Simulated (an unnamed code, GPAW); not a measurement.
# Second-order optical response of Ga2SeO (model structure)

How strongly does Ga2SeO (model structure) double the frequency of light? The structure is a model built here, which may or may not match a known phase. The cell is first relaxed with the unnamed code.

Main program and level: GPAW 26.7.0; DFT, PBE, plane-wave PAW (GPAW data sets), scalar-relativistic, independent-particle second-harmonic generation.

**1. The structure**

The cell holds 4 atoms: 1 Se, 2 Ga and 1 O. Cell: a = 3.448 Å, b = 3.448 Å, c = 32.521 Å, α = 90.0°, β = 90.0°, γ = 120.0°. All S replaced by O in a single layer of Ga2SeS. Vacuum lies along c. The height across the vacuum is the one that the program set for its solve, not the one typed.

**2. Relaxation**

The structure was built or cut out here, so it is relaxed before any spectrum is computed.

This step: DFT, PBE, plane-wave PAW, default files, scalar-relativistic, relaxation (unnamed code).

input.yaml

```yaml
crystal:
  lattice:
    - [3.4482511101, 2.9e-09, 0.0]
    - [-1.7241255575, 2.9862730585, 0.0]
    - [0.0, 0.0, 20.71316188]
  atoms:
    - { symbol: Se, position: [0.0, 0.0, 0.39474257] }
    - { symbol: Ga, position: [0.6666666667, 0.3333333333, 0.55916283] }
    - { symbol: Ga, position: [0.6666666667, 0.3333333333, 0.44870689] }
    - { symbol: O, position: [0.0, 0.0, 0.60525743] }
  periodic: [true, true, false]
kpoints:
  mp_grid: { grid: [8, 8, 1] }
scf:
  occupations: { method: fermi_dirac, width: 0.05 }
hamiltonian:
  xc: pbe
output:
  forces: true
  stress: true
  write_density: true
  write_potential: true
  elf: true
  volumetric_format: npy
relax:
  f_tol: 0.02
  max_steps: 50
  cell: {}
```

On the command line:

```sh
$ dft run input.yaml --threads 1 --pin off --max-ram 4096MiB --backend cpu --events-out ev --progress --plain --runs-dir out
```

Numbers of over 12 decimals in the logs are rounded to 6 here.

The program printed:

```text
[...]
cell:  # Å, volume = 337.7101 Å³
    - [3.462787, 2.8765830230139804e-9, 0]
    - [-1.731393, 2.998861, 0]
    - [0, 0, 32.520857]
  atoms:
    - { symbol: Se, position: [2.312964634590123e-17, -1.2993890019905893e-17, 0.246839] }
    - { symbol: Ga, position: [0.666667, 0.333333, 0.364141] }
    - { symbol: Ga, position: [0.666667, 0.333333, 0.287658] }
    - { symbol: O, position: [2.312964634566432e-17, -1.2499912074869272e-17, 0.380213] }
[key lines of the parts left out:]
SCF converged after 9 iterations
Free energy (F): -13603.293144 eV
Fermi energy:    -4.781695 eV
P = ½ c Tr σ = 0.0342 N/m
```

Wall time 45 s (1 thread of Arm Neoverse V2, shared host); peak memory 0.51 GiB.

With the open boundary the program solves in a cell lengthened to 32.5 Å along the normal; volumes below are of that cell.

Step by step:

```tsv
step	energy less that of the first step (eV)	largest force component (eV/Å)	volume (Å³)
1	0.0000	4.4941	334.88
2	-0.9689	0.8674	340.97
3	-1.0079	0.1739	337.05
4	-1.0095	0.0294	337.45
5	-1.0095	0.0017	337.71
6*	-1.0103	0.0017	337.71
```

Relaxation steps marked * repeat the geometry before them on a plane-wave basis chosen anew for their cell, so energy and pressure can jump there.

Forces are held to the 6 operations that the run works with; a distortion that breaks them can't arise in this run.

```tsv
cell as run	before	after	change
a (Å)	3.448	3.463	+0.4 %
b (Å)	3.448	3.463	+0.4 %
```

The atoms that moved most (Å, along periodic axes as changes of fractional coordinates times the final cell, across vacuum about the mean position):

```tsv
atom	dx	dy	dz	length
Ga2	0.000	0.000	0.260	0.260
O4	0.000	0.000	-0.172	0.172
Se1	0.000	0.000	-0.149	0.149
Ga3	0.000	0.000	0.061	0.061
```

Final coordinates:

```xyz
4
Lattice="3.4628 0.0000 0.0000 -1.7314 2.9989 0.0000 0.0000 0.0000 32.5209" Properties=species:S:1:pos:R:3
Se    0.0000    0.0000    8.0274
Ga    1.7314    0.9996   11.8422
Ga    1.7314    0.9996    9.3549
O     0.0000    0.0000   12.3648
```

The relaxation ends with a largest force component of 0.0017 eV/Å.

**3. Ground state**

First the ground state: is it a metal or has it a gap?

This step: DFT, PBE, plane-wave PAW (GPAW data sets), scalar-relativistic, ground state (GPAW 26.7.0).

The cell differs from the one that the last finished run ended in (c 32.521 → 20.713 Å).

gs.py

```python
from ase import Atoms
from ase.dft.bandgap import bandgap
from gpaw import GPAW, PW, FermiDirac

atoms = Atoms(['Se', 'Ga', 'Ga', 'O'],
              cell=[[3.462786737600, 0.000000002893, 0.000000000000],
                    [-1.731393371306, 2.998861281203, 0.000000000000],
                    [0.000000000000, 0.000000000000, 20.713161880000]],
              scaled_positions=[[0.000000000000, 1.000000000000, 0.395298104600],
                                [0.666666666667, 0.333333333333, 0.579468193600],
                                [0.666666666667, 0.333333333333, 0.459385556700],
                                [0.000000000000, 1.000000000000, 0.604701895400]],
              pbc=[True, True, False])
atoms.calc = GPAW(mode=PW(400), xc='PBE', kpts={'size': (7, 7, 1), 'gamma': True},
                  occupations=FermiDirac(0.05), maxiter=150, txt='gs.txt')
print('energy (eV)', atoms.get_potential_energy())
print('Fermi level (eV)', atoms.calc.get_fermi_level())
print('valence electrons', atoms.calc.get_number_of_electrons())
print('gap (eV)', bandgap(atoms.calc, output=None)[0])
print('direct gap (eV)', bandgap(atoms.calc, direct=True, output=None)[0])
atoms.calc.write('gs.gpw')
```

On the command line:

```sh
$ OMP_NUM_THREADS=1 python gs.py
```

The program printed:

```text
__  _  _
 | _ |_)|_||  |
 |__||  | ||/\| - 26.7.0

Versions:
  Python: 3.12.14
  ASE:    3.29.0
  Numpy:  2.5.5
  Scipy:  1.18.1
  Libxc:  7.0.0

Input parameters:
  mode=PW(ecut=400.0),
  kpts=MonkhorstPack(size=(7, 7, 1), gamma=True),
  maxiter=150,
  occupations=Occupations(name='fermi-dirac', width=0.05, fixmagmom=False),
  xc=XC(name='PBE')

Diagonalizing LCAO Hamiltonian
Converting LCAO to pw mode

        O

[...]
|          2 |        -8.603 |     2.000 |
[...]
|         13 |         3.801 |     0.000 |
|         14 |         4.353 |     0.000 |

Gap: 0.384 eV
Transition (v -> c):
  (s=0, k=0, n=8, [0.00, 0.00, 0.00]) -> (s=0, k=0, n=9, [0.00, 0.00, 0.00])
No difference between direct/indirect transitions
vacuum-level: 3.478  # V

--- standard output ---
energy (eV) -15.929888
Fermi level (eV) -1.348936
valence electrons 18.0
gap (eV) 0.383947
direct gap (eV) 0.383947
[key lines of the parts left out:]
Converged in 11 steps
Free energy:     -15.930183
dipole moment: (-7.809461, -21.565744, 0.003185)  # |e|*Ang
```

Numbers from this step:

- energy: -15.93 eV
- Fermi energy: -1.349 eV
- gap on the k-mesh: 0.3839 eV
- direct gap on the mesh: 0.3839 eV
- electrons: 18

There is a gap, 0.38 eV on this mesh (points off the mesh can give less).

**4. Momentum matrix elements**

Second-order sums need momentum matrix elements between all pairs of bands on a mesh that isn't folded by the point group.

This step: DFT, PBE, plane-wave PAW (GPAW data sets), scalar-relativistic, bands at fixed density, momentum matrix elements (GPAW 26.7.0).

nlo.py

```python
from ase.dft.bandgap import bandgap
from gpaw import GPAW, FermiDirac
from gpaw.nlopt.matrixel import make_nlodata

calc = GPAW('gs.gpw').fixed_density(kpts={'size': (18, 18, 1), 'gamma': True}, nbands=31, convergence={'bands': 25},
                                    occupations=FermiDirac(0.001), symmetry={'point_group': False, 'time_reversal': True}, txt='nlo.txt')
print('gap (eV)', bandgap(calc, output=None)[0])
print('direct gap (eV)', bandgap(calc, direct=True, output=None)[0])
print('top band over the Fermi level (eV)', min(calc.get_eigenvalues(kpt=k)[24] for k in range(len(calc.get_ibz_k_points()))) - calc.get_fermi_level())
calc.write('nlo.gpw', mode='all')
make_nlodata('nlo.gpw', ni=0, nf=25).write('mml.npz')
```

On the command line:

```sh
$ OMP_NUM_THREADS=1 python nlo.py
```

The program printed:

```text
Diagonalizing LCAO Hamiltonian
Converting LCAO to pw mode
convergence criteria:
- Maximum integral of absolute [eigenst]ate change: 4e-08 eV^2 / valence electron
maximum number of iterations: 150

SCF iterations
|iter     |      energy | eigst |  dens |
|iter:   1||             | +2.40 |       |
|iter:   2||             | +1.24 |       |
|iter:   3||             | +0.05 |       |
[...]
|iter:   7||             | -5.58 |       |
|iter:   8||             | -6.78 |       |
|iter:   9||             | -7.45c|       |
SCF steps: 9
  __  _  _
 | _ |_)|_||  |
[...]
Versions:
  Python: 3.12.14
  ASE:    3.29.0
  Numpy:  2.5.5
  Scipy:  1.18.1
  Libxc:  7.0.0

Input parameters:
  mode=PW(ecut=400.0),
  convergence={'bands': 25},
  gpts=array([16, 16, 96]),
  kpts=MonkhorstPack(size=(18, 18, 1), gamma=True),
  maxiter=150,
  nbands=31,
  occupations=Occupations(name='fermi-dirac', width=0.001, fixmagmom=False),
  parallel={},
  symmetry=Symmetry(point_group=False),
  xc=XC(name='PBE')

--- standard output ---
gap (eV) 0.383947
direct gap (eV) 0.383947
top band over the Fermi level (eV) 10.326626
Calculating momentum matrix elements for spin channel 0.
```

**5. Second-harmonic generation**

χ(2) couples two photons to one and vanishes in a crystal with a centre of inversion.

This step: DFT, PBE, plane-wave PAW (GPAW data sets), scalar-relativistic, independent-particle second-harmonic generation (GPAW 26.7.0).

shg.py

```python
import numpy as np
from gpaw.mpi import world
from gpaw.nlopt.basic import NLOData
from gpaw.nlopt.shg import get_shg

nlodata = NLOData.load('mml.npz', comm=world)
w = np.linspace(0.05, 6, 121)
for pol in ['xxy', 'xxz', 'zxx', 'zzz']:
    x = get_shg(nlodata, freqs=w, eta=0.05, pol=pol, eshift=0, gauge='lg', out_name=f'shg_{pol}.npy')
    np.savetxt(f'shg_{pol}.txt', np.c_[w, x[1].real * 1e12, x[1].imag * 1e12], fmt='%.5g', header='eV, Re and Im chi(2) in pm/V')
```

On the command line:

```sh
$ OMP_NUM_THREADS=1 python shg.py
```

The program printed:

```text

--- standard output ---
Calculating SHG spectrum (in 1 cores).
Calculation in the lg gauge for element xxy.

Calculating SHG spectrum (in 1 cores).
Calculation in the lg gauge for element xxz.

Calculating SHG spectrum (in 1 cores).
Calculation in the lg gauge for element zxx.

Calculating SHG spectrum (in 1 cores).
Calculation in the lg gauge for element zzz.
```

This step gave:

```
largest chi(2) component at low energy : 1059 nm pm/V
largest chi(2) at a resonance          : 3131 nm pm/V
```

Sum at mesh points, not converged in k. Table of |χ(2)(−2ω;ω,ω)| by pump photon energy; values in nm pm/V:

```tsv
pump photon energy (eV)	xxy	xxz	zxx	zzz
0.25	384	1420	212	70.0
0.50	126	257	881	42.1
0.75	48.7	20.9	444	59.2
1.00	48.8	109	308	88.0
1.25	72.2	252	639	431
1.50	129	333	378	329
1.75	128	295	169	142
2.00	228	323	170	200
2.25	422	274	237	1370
2.50	354	663	382	1924
2.75	888	492	531	2908
3.00	425	254	310	983
3.25	327	345	202	277
3.50	183	269	67.3	284
3.75	20.3	224	101	200
4.00	54.9	142	38.1	186
4.25	51.8	137	16.3	241
4.50	31.3	102	57.5	114
4.75	65.6	73.0	91.1	341
5.00	81.8	23.8	115	224
5.25	17.7	9.31	47.2	65.0
5.50	87.1	22.6	179	53.7
5.75	50.5	30.3	158	74.7
6.00	44.3	49.5	67.9	20.9
```

**6. Shift current**

The shift current is the intrinsic part of the bulk photovoltaic effect.

This step: DFT, PBE, plane-wave PAW (GPAW data sets), scalar-relativistic, independent-particle shift current (GPAW 26.7.0).

shift.py

```python
import numpy as np
from gpaw.mpi import world
from gpaw.nlopt.basic import NLOData
from gpaw.nlopt.shift import get_shift

nlodata = NLOData.load('mml.npz', comm=world)
w = np.linspace(0.0, 8, 121)
for pol in ['xxy', 'xxz', 'zxx', 'zzz']:
    x = get_shift(nlodata, freqs=w, eta=0.05, pol=pol, eshift=0, Etol=0.01, out_name=f'shift_{pol}.npy')
    np.savetxt(f'shift_{pol}.txt', np.c_[w, x[1].real * 1e6], fmt='%.5g', header='eV, sigma in uA/V^2')
```

On the command line:

```sh
$ OMP_NUM_THREADS=1 python shift.py
```

The program printed:

```text

--- standard output ---
Calculating shift current (in 1 cores).
Calculation for element xxy.

Calculating shift current (in 1 cores).
Calculation for element xxz.

Calculating shift current (in 1 cores).
Calculation for element zxx.

Calculating shift current (in 1 cores).
Calculation for element zzz.
```

Read-outs, printed or worked out from the files:

```
largest shift conductivity in size : 36.78 nm uA/V²
```

Sum at mesh points, not converged in k. The shift-current conductivity by photon energy; values in nm uA/V²:

```tsv
photon energy (eV)	xxy	xxz	zxx	zzz
0.0	0	0	0	0
0.5	3.28	1.59	10.0	0.0414
1.0	2.82	0.582	4.28	0.210
1.5	1.46	0.645	2.38	0.555
2.0	-0.00915	1.20	0.541	0.230
2.5	-4.99	14.3	-0.106	4.55
3.0	-5.06	12.0	16.6	19.2
3.5	-0.550	-0.804	4.35	5.77
4.0	-11.3	9.83	2.54	-0.615
4.5	9.78	25.1	16.2	2.40
5.0	9.29	3.81	-10.7	7.90
5.5	6.90	-0.343	0.499	1.14
6.0	12.4	-14.1	8.68	7.96
6.5	9.45	-1.00	22.0	2.39
7.0	-9.70	-2.55	7.65	-1.27
7.5	10.6	25.5	5.86	6.81
8.0	6.63	4.31	7.68	1.45
```

**7. Scissors in SHG of 1 eV**

The gap is opened by hand; the transitions move up and the static response falls.

This step: DFT, PBE, plane-wave PAW (GPAW data sets), scalar-relativistic, independent-particle second-harmonic generation (GPAW 26.7.0).

shg.py

```python
import numpy as np
from gpaw.mpi import world
from gpaw.nlopt.basic import NLOData
from gpaw.nlopt.shg import get_shg

nlodata = NLOData.load('mml.npz', comm=world)
w = np.linspace(0.05, 6, 121)
for pol in ['xxy', 'xxz']:
    x = get_shg(nlodata, freqs=w, eta=0.05, pol=pol, eshift=1, gauge='lg', out_name=f'shg_{pol}.npy')
    np.savetxt(f'shg_{pol}.txt', np.c_[w, x[1].real * 1e12, x[1].imag * 1e12], fmt='%.5g', header='eV, Re and Im chi(2) in pm/V')
```

On the command line:

```sh
$ OMP_NUM_THREADS=1 python shg.py
```

The program printed:

```text

--- standard output ---
Calculating SHG spectrum (in 1 cores).
Calculation in the lg gauge for element xxy.

Calculating SHG spectrum (in 1 cores).
Calculation in the lg gauge for element xxz.
```

This step gave:

- largest chi(2) component at low energy: 99.74 nm pm/V
- largest chi(2) at a resonance: 633.1 nm pm/V

The |χ(2)(−2ω;ω,ω)| by pump photon energy; values in nm pm/V:

```tsv
pump photon energy (eV)	xxy	xxz
0.2	47.5	109
0.4	59.4	150
0.6	109	354
0.8	153	404
1.0	89.0	172
1.2	46.1	129
1.4	61.3	201
1.6	46.4	159
1.8	73.7	126
2.0	99.0	166
2.2	90.1	162
2.4	115	151
2.6	189	121
2.8	146	97.1
3.0	187	181
3.2	301	159
3.4	392	54.9
3.6	227	163
3.8	398	97.5
4.0	236	43.6
4.2	149	143
4.4	58.6	103
4.6	23.4	83.7
4.8	28.7	51.8
5.0	52.2	43.3
5.2	43.5	47.1
5.4	47.0	6.87
5.6	39.6	65.3
5.8	14.0	23.9
6.0	36.1	1.29
```

The low-energy χ(2) xxz goes from 1059 to 99.7 nm pm/V.

**8. What came out**

```json
{"largest chi(2) component at low energy (second-harmonic generation, xxz)": "1059 nm pm/V", "largest shift conductivity in size (shift current)": "36.8 nm uA/V²", "largest chi(2) component at low energy (scissors in SHG of 1 eV, xxz)": "99.7 nm pm/V"}
```

χ(2) at low energy, read on the largest component that both runs hold, moves in “scissors in SHG of 1 eV” (-91 %). The largest component at low energy is 1059 nm pm/V; the highest resonance of the components run reaches 3131 nm pm/V on the program's fine grid, a height that hangs on mesh and broadening. Heights and fine structure depend on the k-mesh and the broadening typed. These are independent-particle sums without local fields or excitons; the scissors shift is typed, and χ(2) falls as the gap grows. The scripts print values over the cell's volume; the tables give them times the cell height, 2.07 nm. Far below the gap xxz and zxx should agree (Kleinman symmetry); they don't here, so these values are doubtful.

[Machine, clock and banner lines and Python warnings are left out of the logs.]

[Logs are printed without paths, hosts, clocks, repeated set-up lines and the standing remarks that a program may print on its own settings, such as how far it seeks lower states.]

[Hosts, paths, dates, database ids (printed as entryN), source tags and the programs' standing remarks are cut or masked in the printed files.]
